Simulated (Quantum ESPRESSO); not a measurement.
# Band extrema and thermoelectric coefficients of RbCl

How do electrons and holes move in RbCl? Find the band edges, their curvature and the transport coefficients against doping.

Method: DFT LDA, scalar-relativistic, plane waves, PseudoDojo stringent norm-conserving pseudopotentials, in Quantum ESPRESSO 7.5.

## 1. The structure

The structure is cubic, space group Pm-3m (No. 221). The conventional cell has a = 3.936 Å, b = 3.936 Å, c = 3.936 Å, α = 90.00°, β = 90.00°, γ = 90.00°. Rb has 8 Cl at 3.41 Å nearest. Nearest to Cl lie 8 Rb at 3.41 Å. Farther neighbours and most contacts between anions are not listed.

## 2. A first look on a coarse mesh

A coarse mesh with broad smearing shows cheaply whether there is a gap and how far the cell is from rest. The later settings follow from it.

Contents of probe.in:

```
 &control
    calculation='scf',
    prefix='x',
    outdir='./tmp',
    pseudo_dir='./pseudo',
    tprnfor=.true.,
    tstress=.true.,
    verbosity='high',
 /
 &system
    ibrav=0,
    nat=2,
    ntyp=2,
    ecutwfc=56.0,
    occupations='smearing',
    smearing='gaussian',
    degauss=0.01,
 /
 &electrons
    conv_thr=1.0d-07,
    mixing_beta=0.7,
    electron_maxstep=100,
 /
ATOMIC_SPECIES
 Rb     85.4678  Rb.upf
 Cl     35.4500  Cl.upf
CELL_PARAMETERS angstrom
     3.935971000    0.000000000    0.000000000
     0.000000000    3.935971000    0.000000000
     0.000000000    0.000000000    3.935971000
ATOMIC_POSITIONS crystal
 Rb     0.000000000   0.000000000   0.000000000
 Cl     0.500000000   0.500000000   0.500000000
K_POINTS automatic
 4 4 4 0 0 0
```

Run with:

```console
> OMP_NUM_THREADS=1 mpirun -n 4 pw.x -nk 4 -in probe.in > probe.out
```

The log of the run:

```text
Program PWSCF v.7.5

     This program is part of the open-source Quantum ESPRESSO suite
     for quantum simulation of materials; please cite
         "P. Giannozzi et al., J. Phys.:Condens. Matter 21 395502 (2009);
         "P. Giannozzi et al., J. Phys.:Condens. Matter 29 465901 (2017);
         "P. Giannozzi et al., J. Chem. Phys. 152 154105 (2020);
     in publications or presentations arising from this work. More details at

     Message from routine setup:
     using ibrav=0 with symmetry is DISCOURAGED, use correct ibrav instead

     G-vector sticks info
     --------------------
     sticks:   dense  smooth     PW     G-vecs:    dense   smooth      PW
     Sum         981     981    293                23127    23127    3887

     Using Slab Decomposition

     bravais-lattice index     =            0
     lattice parameter (alat)  =       7.4379  a.u.
     unit-cell volume          =     411.4834 (a.u.)^3
     number of atoms/cell      =            2
     number of atomic types    =            2
     number of electrons       =        16.00
     number of Kohn-Sham states=           12
     kinetic-energy cutoff     =      56.0000  Ry
     charge density cutoff     =     224.0000  Ry
     scf convergence threshold =      1.0E-07
     mixing beta               =       0.7000
     number of iterations used =            8  plain     mixing
     Exchange-correlation= SLA  PW   NOGX NOGC
                           (   1   4   0   0   0   0   0)

     celldm(1)=   7.437907  celldm(2)=   0.000000  celldm(3)=   0.000000
     celldm(4)=   0.000000  celldm(5)=   0.000000  celldm(6)=   0.000000

     crystal axes: (cart. coord. in units of alat)
               a(1) = (   1.000000   0.000000   0.000000 )
               a(2) = (   0.000000   1.000000   0.000000 )
               a(3) = (   0.000000   0.000000   1.000000 )

     reciprocal axes: (cart. coord. in units 2 pi/alat)
               b(1) = (  1.000000  0.000000  0.000000 )
               b(2) = (  0.000000  1.000000  0.000000 )
               b(3) = (  0.000000  0.000000  1.000000 )

     PseudoPot. # 1 for Rb read from file:
     ./pseudo/Rb.upf
     Pseudo is Norm-conserving + core correction, Zval =  9.0
     Using radial grid of 2226 points,  6 beta functions with:
                l(1) =   0
                l(2) =   0
                l(3) =   1
                l(4) =   1
                l(5) =   2
                l(6) =   2

     PseudoPot. # 2 for Cl read from file:
     ./pseudo/Cl.upf
     Pseudo is Norm-conserving + core correction, Zval =  7.0
     Using radial grid of 1016 points,  6 beta functions with:
                l(1) =   0
                l(2) =   0
                l(3) =   1
                l(4) =   1
                l(5) =   2
                l(6) =   2

     atomic species   valence    mass     pseudopotential
     Rb                9.00    85.46780     Rb( 1.00)
     Cl                7.00    35.45000     Cl( 1.00)

     48 Sym. Ops., with inversion, found

                                    s                        frac. trans.

      isym =  1     identity

 cryst.   s( 1) = (     1          0          0      )
                  (     0          1          0      )
                  (     0          0          1      )

 cart.    s( 1) = (  1.0000000  0.0000000  0.0000000 )
                  (  0.0000000  1.0000000  0.0000000 )
                  (  0.0000000  0.0000000  1.0000000 )

      isym =  2     180 deg rotation - cart. axis [0,0,1]

 cryst.   s( 2) = (    -1          0          0      )
                  (     0         -1          0      )
                  (     0          0          1      )

 cart.    s( 2) = ( -1.0000000  0.0000000  0.0000000 )
                  (  0.0000000 -1.0000000  0.0000000 )
                  (  0.0000000  0.0000000  1.0000000 )

      isym =  3     180 deg rotation - cart. axis [0,1,0]

 cryst.   s( 3) = (    -1          0          0      )
                  (     0          1          0      )
                  (     0          0         -1      )

 cart.    s( 3) = ( -1.0000000  0.0000000  0.0000000 )
                  (  0.0000000  1.0000000  0.0000000 )
                  (  0.0000000  0.0000000 -1.0000000 )

      isym =  4     180 deg rotation - cart. axis [1,0,0]

 cryst.   s( 4) = (     1          0          0      )
                  (     0         -1          0      )
                  (     0          0         -1      )

 cart.    s( 4) = (  1.0000000  0.0000000  0.0000000 )
                  (  0.0000000 -1.0000000  0.0000000 )
                  (  0.0000000  0.0000000 -1.0000000 )

      isym =  5     180 deg rotation - cart. axis [1,1,0]

 cryst.   s( 5) = (     0          1          0      )
[...]
cart.    s( 5) = (  0.0000000  1.0000000  0.0000000 )
[...]
isym =  6     180 deg rotation - cart. axis [1,-1,0]

 cryst.   s( 6) = (     0         -1          0      )
[...]
cart.    s( 6) = (  0.0000000 -1.0000000  0.0000000 )
[...]
isym =  7      90 deg rotation - cart. axis [0,0,-1]

 cryst.   s( 7) = (     0         -1          0      )
[...]
cart.    s( 7) = (  0.0000000  1.0000000  0.0000000 )
[...]
isym =  8      90 deg rotation - cart. axis [0,0,1]

 cryst.   s( 8) = (     0          1          0      )
[...]
cart.    s( 8) = (  0.0000000 -1.0000000  0.0000000 )
[...]
isym =  9     180 deg rotation - cart. axis [1,0,1]

 cryst.   s( 9) = (     0          0          1      )
[...]
cart.    s( 9) = (  0.0000000  0.0000000  1.0000000 )
[...]
isym = 10     180 deg rotation - cart. axis [-1,0,1]

 cryst.   s(10) = (     0          0         -1      )
[...]
cart.    s(10) = (  0.0000000  0.0000000 -1.0000000 )
[...]
isym = 11      90 deg rotation - cart. axis [0,1,0]

 cryst.   s(11) = (     0          0         -1      )
[...]
cart.    s(11) = (  0.0000000  0.0000000  1.0000000 )
[...]
isym = 12      90 deg rotation - cart. axis [0,-1,0]

 cryst.   s(12) = (     0          0          1      )
[...]
cart.    s(12) = (  0.0000000  0.0000000 -1.0000000 )
[...]
isym = 13     180 deg rotation - cart. axis [0,1,1]

 cryst.   s(13) = (    -1          0          0      )
[...]
cart.    s(13) = ( -1.0000000  0.0000000  0.0000000 )
[...]
------------------
     ethr =  1.58E-09,  avg # of iterations =  2.3

     End of self-consistent calculation

          k = 0.0000 0.0000 0.0000 (  2945 PWs)   bands (ev):

   -22.0830  -9.9207  -5.9908  -5.9908  -5.9908   2.3092   2.3092   2.3092
     6.9275   8.3313   8.3313  13.2327

     occupation numbers
     1.0000   1.0000   1.0000   1.0000   1.0000   1.0000   1.0000   1.0000
     0.0000   0.0000   0.0000   0.0000

          k = 0.0000 0.0000 0.2500 (  2902 PWs)   bands (ev):

   -22.0644  -9.9327  -6.1134  -5.9539  -5.9539   1.4506   2.2523   2.2523
     8.2759   8.8237   9.5556  12.9318

     occupation numbers
     1.0000   1.0000   1.0000   1.0000   1.0000   1.0000   1.0000   1.0000
     0.0000   0.0000   0.0000   0.0000

          k = 0.0000 0.0000-0.5000 (  2906 PWs)   bands (ev):

   -22.0457  -9.9502  -6.2143  -5.9164  -5.9164   0.7979   2.1920   2.1920
     9.6927  10.2110  10.3705  11.8921

     occupation numbers
     1.0000   1.0000   1.0000   1.0000   1.0000   1.0000   1.0000   1.0000
     0.0000   0.0000   0.0000   0.0000

          k = 0.0000 0.2500 0.2500 (  2917 PWs)   bands (ev):

   -22.0467  -9.8850  -6.2348  -6.0751  -5.9226   1.4549   1.8583   2.2749
     8.7786   9.3669  10.4435  12.1335

     occupation numbers
     1.0000   1.0000   1.0000   1.0000   1.0000   1.0000   1.0000   1.0000
     0.0000   0.0000   0.0000   0.0000

          k = 0.0000 0.2500-0.5000 (  2918 PWs)   bands (ev):

   -22.0288  -9.8395  -6.3334  -6.2039  -5.8908   1.1689   1.8349   2.2956
     9.0357   9.6935  11.2532  11.8148

     occupation numbers
     1.0000   1.0000   1.0000   1.0000   1.0000   1.0000   1.0000   1.0000
     0.0000   0.0000   0.0000   0.0000

          k = 0.0000-0.5000-0.5000 (  2864 PWs)   bands (ev):

   -22.0118  -9.7186  -6.4663  -6.4663  -5.8649   1.5417   1.5417   2.4058
     8.2410   9.0421  11.0420  11.0420

     occupation numbers
     1.0000   1.0000   1.0000   1.0000   1.0000   1.0000   1.0000   1.0000
     0.0000   0.0000   0.0000   0.0000

          k = 0.2500 0.2500 0.2500 (  2905 PWs)   bands (ev):

   -22.0296  -9.8191  -6.1832  -6.1832  -6.0952   1.6732   1.7401   1.7401
     9.7753  10.4877  10.4877  11.0585

     occupation numbers
     1.0000   1.0000   1.0000   1.0000   1.0000   1.0000   1.0000   1.0000
     0.0000   0.0000   0.0000   0.0000

          k = 0.2500 0.2500-0.5000 (  2916 PWs)   bands (ev):

   -22.0124  -9.7521  -6.3630  -6.1809  -6.1301   1.2680   1.6176   1.9263
     9.8580  10.2550  10.4959  11.6447

     occupation numbers
     1.0000   1.0000   1.0000   1.0000   1.0000   1.0000   1.0000   1.0000
     0.0000   0.0000   0.0000   0.0000

          k = 0.2500-0.5000-0.5000 (  2920 PWs)   bands (ev):

   -21.9958  -9.6592  -6.4007  -6.4007  -6.1063   1.3366   1.3366   1.6987
     9.6076  10.4615  11.1165  11.1165

     occupation numbers
     1.0000   1.0000   1.0000   1.0000   1.0000   1.0000   1.0000   1.0000
     0.0000   0.0000   0.0000   0.0000

          k =-0.5000-0.5000-0.5000 (  2872 PWs)   bands (ev):

   -21.9797  -9.5979  -6.3326  -6.3326  -6.3326   1.1311   1.1311   1.1311
    11.7131  11.7131  11.7133  11.9374

     occupation numbers
     1.0000   1.0000   1.0000   1.0000   1.0000   1.0000   1.0000   1.0000
     0.0000   0.0000   0.0000   0.0000

     the Fermi energy is     5.0841 ev

!    total energy              =     -87.30081525 Ry
     estimated scf accuracy    <       0.00000003 Ry
     smearing contrib. (-TS)   =      -0.00000000 Ry
     internal energy E=F+TS    =     -87.30081525 Ry

     The total energy is F=E-TS. E is the sum of the following terms:
     one-electron contribution =     -13.99801178 Ry
     hartree contribution      =      12.90111734 Ry
     xc contribution           =     -23.02854222 Ry
     ewald contribution        =     -63.17537859 Ry

     convergence has been achieved in   6 iterations

     Forces acting on atoms (cartesian axes, Ry/au):

     atom    1 type  1   force =     0.00000000    0.00000000    0.00000000
     atom    2 type  2   force =     0.00000000    0.00000000    0.00000000
     The non-local contrib.  to forces
     atom    1 type  1   force =     0.00000000    0.00000000    0.00000000
     atom    2 type  2   force =     0.00000000    0.00000000    0.00000000
     The ionic contribution  to forces
     atom    1 type  1   force =    -0.00000000   -0.00000000   -0.00000000
     atom    2 type  2   force =     0.00000000    0.00000000    0.00000000
     The local contribution  to forces
     atom    1 type  1   force =     0.00000000    0.00000000    0.00000000
     atom    2 type  2   force =     0.00000000    0.00000000    0.00000000
     The core correction contribution to forces
     atom    1 type  1   force =     0.00000000    0.00000000    0.00000000
     atom    2 type  2   force =    -0.00000000   -0.00000000   -0.00000000
     The Hubbard contrib.    to forces
     atom    1 type  1   force =     0.00000000    0.00000000    0.00000000
     atom    2 type  2   force =     0.00000000    0.00000000    0.00000000
     The SCF correction term to forces
     atom    1 type  1   force =    -0.00000000    0.00000000    0.00000000
     atom    2 type  2   force =    -0.00000000    0.00000000    0.00000000

     Total force =     0.000000     Total SCF correction =     0.000000

     Computing stress (Cartesian axis) and pressure

          total   stress  (Ry/bohr**3)                   (kbar)     P=      -23.49
  -0.00015970   0.00000000   0.00000000          -23.49        0.00        0.00
   0.00000000  -0.00015970   0.00000000            0.00      -23.49        0.00
   0.00000000   0.00000000  -0.00015970            0.00        0.00      -23.49

     kinetic stress (kbar)   6121.32      0.00      0.00
                                0.00   6121.32      0.00
                                0.00      0.00   6121.32

     local   stress (kbar)    -30.82      0.00      0.00
                                0.00    -30.82      0.00
                                0.00      0.00    -30.82

     nonloc. stress (kbar)   1882.32      0.00      0.00
                                0.00   1882.32      0.00
                                0.00      0.00   1882.32

     hartree stress (kbar)   1537.38     -0.00     -0.00
                               -0.00   1537.38      0.00
                               -0.00      0.00   1537.38

     exc-cor stress (kbar)   1643.69      0.00      0.00
                                0.00   1643.69      0.00
                                0.00      0.00   1643.69

     corecor stress (kbar)  -3648.99     -0.00      0.00
                               -0.00  -3648.99      0.00
                                0.00      0.00  -3648.99

     ewald   stress (kbar)  -7528.39     -0.00      0.00
                               -0.00  -7528.39      0.00
                                0.00      0.00  -7528.39

     hubbard stress (kbar)      0.00      0.00      0.00
                                0.00      0.00      0.00
                                0.00      0.00      0.00

     DFT-D   stress (kbar)      0.00      0.00      0.00
[...]
XDM     stress (kbar)      0.00      0.00      0.00
[...]
dft-nl  stress (kbar)      0.00      0.00      0.00
                                0.00      0.00      0.00
                                0.00      0.00      0.00

     TS-vdW  stress (kbar)      0.00      0.00      0.00
                                0.00      0.00      0.00
                                0.00      0.00      0.00

     MDB     stress (kbar)      0.00      0.00      0.00
                                0.00      0.00      0.00
                                0.00      0.00      0.00

     3D-RISM stress (kbar)      0.00      0.00      0.00
                                0.00      0.00      0.00
                                0.00      0.00      0.00

     Writing all to output data dir ./tmp/x.save/ :
     XML data file, charge density, pseudopotentials, collected wavefunctions

   JOB DONE.
```

Run time: 1.7 s. Hardware: 4 MPI ranks of Arm Neoverse V2, shared host; peak memory 0.08 GiB.

A gap read on the k-mesh alone can miss the band edges.

This step gave:

| Property | Result |
| --- | --- |
| free energy | -1187.7881 eV |
| energy per atom | -593.8941 eV |
| volume per atom | 30.49 Å³ |
| pressure | -2.349 GPa |
| gap on the ground-state mesh | 4.522 eV |

The cell starts stretched (-2.3 GPa), and the mesh shows a gap of 4.52 eV.

(Part 1 of 6 ends here.)

[Launcher and loader lines and one remark on files are left out of these logs.]

[Logs are printed without paths, hosts, clocks, repeated set-up lines and the standing remarks that a program may print on its own settings, such as how far it seeks lower states.]

[Hosts, paths, dates, database ids (printed as entryN), source tags and the programs' standing remarks are cut or masked in the printed files.]
